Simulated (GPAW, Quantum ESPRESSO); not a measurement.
# NaHO (Cmcm): the O K absorption edge, part 3 of 3

Aim: the O K edge of NaHO (Cmcm) by two routes, a Lanczos recursion (XSpectra) and a sum over empty bands (GPAW), to see which features are robust.

Quantum ESPRESSO 7.5 and GPAW 26.7.0; core-hole supercells, plane-wave PAW LDA.

So far. Step 15 (Spectrum with FCH, O atom 3 (GPAW)): Main maxima below 24 eV (height): 1.0 eV (1.56), 2.7 eV (1.09), 4.7 eV (1.63), 6.4 eV (1.74), 13.7 eV (1.30) and 19.0 eV (0.99).  Step 15 (Spectrum with FCH, O atom 3 (GPAW)): The hole costs E(hole) − E(ground) = 532.68 eV, and the lowest empty level of the hole cell on the spectrum's mesh lies at 2.10 eV, which puts the zero at 534.78 eV. With the free-atom term of -8.83 eV for this edge, the photon energy is 525.95 eV.

## Step 16: Excitation energy, O atom 3 (GPAW)

Changed against the first core-hole run: core hole to XCH, with the smearing that suits a partly filled band.

Input file scf.py:

```python
import numpy as np
from ase import Atoms
from ase.parallel import parprint, paropen
from gpaw import GPAW, PW, FermiDirac, Mixer, MixerDif, setup_paths
from gpaw.test import gen
setup_paths.insert(0, '.')
gen('O', name='fch1s', xcname='LDA', corehole=(1, 0, 1), write_xml=True)
from gpaw.mpi import world
world.barrier()

atoms = Atoms('Na8O8H8',
    cell=[[1.68429369, -5.45125842, 3.3531446],
     [1.68429369, 5.45125842, 3.3531446],
     [-6.73717477, 0, 0]],
    scaled_positions=[[0.285689, 0.964311, 0.8125],
     [0.785689, 0.464311, 0.0625],
     [0.285689, 0.964311, 0.3125],
     [0.785689, 0.464311, 0.5625],
     [0.214311, 0.535689, 0.9375],
     [0.714311, 0.035689, 0.1875],
     [0.214311, 0.535689, 0.4375],
     [0.714311, 0.035689, 0.6875],
     [0.00547435, 0.74452565, 0.9375],
     [0.50547435, 0.24452565, 0.1875],
     [0.00547435, 0.74452565, 0.4375],
     [0.50547435, 0.24452565, 0.6875],
     [0.49452565, 0.75547435, 0.8125],
     [0.99452565, 0.25547435, 0.0625],
     [0.49452565, 0.75547435, 0.3125],
     [0.99452565, 0.25547435, 0.5625],
     [0.58304366, 0.66695634, 0.8125],
     [0.08304366, 0.16695634, 0.0625],
     [0.58304366, 0.66695634, 0.3125],
     [0.08304366, 0.16695634, 0.5625],
     [0.91695634, 0.83304366, 0.9375],
     [0.41695634, 0.33304366, 0.1875],
     [0.91695634, 0.83304366, 0.4375],
     [0.41695634, 0.33304366, 0.6875]],
    pbc=True)
atoms.calc = calc = GPAW(legacy_gpaw=True, mode=PW(500, force_complex_dtype=True), xc='LDA', setups={8: 'fch1s'},
    kpts={'size': (3, 3, 3), 'gamma': True}, occupations=FermiDirac(0.04),
    charge=-1, mixer=Mixer(0.1, 5, 50), maxiter=150,
    convergence={'density': 0.0001, 'eigenstates': 1e-6}, txt='scf.txt')
energy = atoms.get_potential_energy() + calc.get_reference_energy()
ef = calc.get_fermi_level()
out = dict(energy=energy, fermi=ef, forces=atoms.get_forces().tolist())
parprint(f'all-electron energy {energy:.4f} eV, Fermi level {ef:.4f} eV')
ev = np.array([[calc.get_eigenvalues(k, s) for k in range(len(calc.get_ibz_k_points()))] for s in range(calc.get_number_of_spins())])
out['homo'], out['lumo'], out['counts'] = ev[ev < ef].max(), ev[ev > ef].min(), sorted(set((ev < ef).sum((0, 2)).tolist()))
out['filled'] = (ev[:, 0] < ef).sum(1).tolist()
import json
with paropen('out.json', 'w') as f:
    json.dump(out, f)
```

The run is started by

```console
> OMP_NUM_THREADS=1 mpirun -n 4 gpaw python scf.py
```

The total-energy difference is 535.56 eV. With the free-atom term of -8.83 eV for this edge, the photon energy is 526.73 eV.

## Step 17: The two programs side by side

The line shapes differ (Lorentzian half width 0.4 eV up to 4 eV, rising linearly to 1.75 eV at 25 eV (not a setting of the program: the run's 0.4 eV curve was folded afterwards with a further Lorentzian above 4 eV), against Gaussian full width 0.9 eV up to 4 eV, rising linearly to 3.5 eV at 25 eV), so both get a further Gaussian of 1.5 eV full width before they are compared; the Lorentzian tails remain.

| E (eV) | XSpectra | GPAW |
| --- | --- | --- |
| -2.00 | 0.08 | 0.00 |
| -1.25 | 0.13 | 0.02 |
| -0.50 | 0.28 | 0.15 |
| 0.25 | 0.63 | 0.57 |
| 1.00 | 0.95 | 0.95 |
| 1.75 | 0.96 | 0.89 |
| 2.50 | 1.02 | 0.91 |
| 3.25 | 1.18 | 1.09 |
| 4.00 | 1.38 | 1.32 |
| 4.75 | 1.51 | 1.49 |
| 5.50 | 1.51 | 1.53 |
| 6.25 | 1.48 | 1.55 |
| 7.00 | 1.32 | 1.38 |
| 7.75 | 1.05 | 1.00 |
| 8.50 | 0.80 | 0.65 |
| 9.25 | 0.67 | 0.49 |
| 10.00 | 0.69 | 0.54 |
| 10.75 | 0.77 | 0.69 |
| 11.50 | 0.85 | 0.81 |
| 12.25 | 0.93 | 0.95 |
| 13.00 | 1.03 | 1.13 |
| 13.75 | 1.06 | 1.21 |
| 14.50 | 1.00 | 1.11 |
| 15.25 | 0.90 | 0.95 |
| 16.00 | 0.83 | 0.84 |
| 16.75 | 0.82 | 0.83 |
| 17.50 | 0.83 | 0.88 |
| 18.25 | 0.85 | 0.94 |
| 19.00 | 0.85 | 0.97 |
| 19.75 | 0.82 | 0.96 |
| 20.50 | 0.79 | 0.92 |
| 21.25 | 0.75 | 0.86 |
| 22.00 | 0.70 | 0.80 |
| 22.75 | 0.65 | 0.73 |
| 23.50 | 0.59 | 0.65 |
| 24.25 | 0.54 | 0.59 |
| 25.00 | 0.50 | 0.53 |
| 25.75 | 0.47 | 0.49 |
| 26.50 | 0.45 | 0.47 |
| 27.25 | 0.44 | 0.45 |
| 28.00 | 0.43 | 0.44 |
| 28.75 | 0.42 | 0.45 |
| 29.50 | 0.43 | 0.46 |
| 30.25 | 0.43 | 0.48 |
| 31.00 | 0.44 | 0.51 |
| 31.75 | 0.45 | 0.53 |

|  | XSpectra | GPAW |
| --- | --- | --- |
| k mesh of the spectrum | 4×4×4 | 4×4×4 |
| cutoff (eV) | 844 | 500 |
| highest intensity below 16 eV after the common broadening, eV (height) | 5.1 (1.51) | 6.1 (1.56) |
| zero, corrected photon energy (eV) | 525.7 | 526.0 |
| core time, hole field and spectrum | 65 min | – |

## Step 18: With and without the hole

XSpectra's curves. Both curves are counted from their own zero, so only the shift of weight within the empty states shows.

| E (eV) | no hole | FCH |
| --- | --- | --- |
| -2.0 | 0.04 | 0.06 |
| -1.0 | 0.05 | 0.11 |
| 0.0 | 0.11 | 0.33 |
| 1.0 | 0.32 | 1.36 |
| 2.0 | 0.65 | 0.69 |
| 3.0 | 0.87 | 1.04 |
| 4.0 | 0.93 | 1.28 |
| 5.0 | 1.05 | 1.50 |
| 6.0 | 1.60 | 1.51 |
| 7.0 | 1.89 | 1.39 |
| 8.0 | 1.72 | 0.96 |
| 9.0 | 0.78 | 0.54 |
| 10.0 | 0.62 | 0.51 |
| 11.0 | 0.94 | 0.93 |
| 12.0 | 0.71 | 0.78 |
| 13.0 | 1.03 | 1.15 |
| 14.0 | 1.26 | 1.33 |
| 15.0 | 1.17 | 0.88 |
| 16.0 | 1.00 | 0.74 |
| 17.0 | 0.81 | 0.76 |
| 18.0 | 0.97 | 0.90 |
| 19.0 | 1.18 | 0.98 |
| 20.0 | 1.09 | 0.95 |
| 21.0 | 1.09 | 0.83 |
| 22.0 | 1.05 | 0.78 |
| 23.0 | 1.07 | 0.69 |
| 24.0 | 0.80 | 0.54 |
| 25.0 | 0.68 | 0.47 |
| 26.0 | 0.65 | 0.51 |
| 27.0 | 0.52 | 0.41 |
| 28.0 | 0.47 | 0.38 |
| 29.0 | 0.46 | 0.40 |
| 30.0 | 0.47 | 0.43 |
| 31.0 | 0.46 | 0.47 |
| 32.0 | 0.51 | 0.50 |

With each curve scaled to its own mean, the area from −2 to 6 eV with the hole is 7.0 against 4.6, and the centre of weight from −1 to 20 eV moves by -1.1 eV: the hole pulls the absorber's empty states down.

## Step 19: What came out

| Property | Result |
| --- | --- |
| absorber and edge | O K, atom 3 of the ground-state input (counted from 1) |
| surroundings | 1 H at 0.97 Å, 1 Na at 2.28 Å and 4 Na at 2.40 Å (distorted octahedral, site symmetry m2m) |
| highest intensity below 16 eV (XSpectra, narrow line) | 6.5 eV above the zero, height 1.73 |
| photon energy of the zero, with the added terms | 525.7 eV (raw 534.6 eV; LDA puts this hole about 4 eV below PBE, itself good to a few eV) |

**Reading.** The two programs agree closely: 9 % r.m.s. remains over the first 14 eV after a relative shift of 0.0 eV, and their photon-energy zeros differ by 0.2 eV. In XSpectra the O K edge of atom 3, with 1 H at 0.97 Å, 1 Na at 2.28 Å and 4 Na at 2.40 Å (distorted octahedral, site symmetry m2m), has its highest intensity of the first 16 eV at 6.5 eV above the zero, near 532 eV in photon energy (LDA puts this hole about 4 eV below PBE, itself good to a few eV), 1.7 times the mean level of the first 20 eV (Lorentzian half width 0.4 eV). In XSpectra: With each curve scaled to its own mean, the area from −2 to 6 eV with the hole is 7.0 against 4.6, and the centre of weight from −1 to 20 eV moves by -1.1 eV: the hole pulls the absorber's empty states down. In GPAW: With each curve scaled to its own mean, the area from −2 to 6 eV with the hole is 6.8 against 4.3, and the centre of weight from −1 to 20 eV moves by -1.0 eV: the hole pulls the absorber's empty states down. In XSpectra the neutral-cell energy lies +0.8 eV from the charged-cell zero, a gap made of the charged-cell error and of where the added electron settles. In GPAW the neutral-cell energy lies +0.8 eV from the charged-cell zero, a gap made of the charged-cell error and of where the added electron settles. In XSpectra, at the O K edge of atom 3 polarisation matters most near 1.0 eV, where the curves differ by 3.8 on this scale. The structure is a computed Materials Project entry and may be a hypothetical form.

[Logs are printed without paths, hosts, clocks, repeated set-up lines and the standing remarks that a program may print on its own settings, such as how far it seeks lower states.]

[Hosts, paths, dates, database ids (printed as entryN), source tags and the programs' standing remarks are cut or masked in the printed files.]

[Lists of maxima count a maximum above −3 eV only where it reaches 4 % of the highest in the window and stands out from its surroundings by 2 % of it (1.5 % where it reaches 55 %); shoulders and weaker maxima are passed over, and of the rest the first, up to two pre-edge ones and the few strongest are named.]
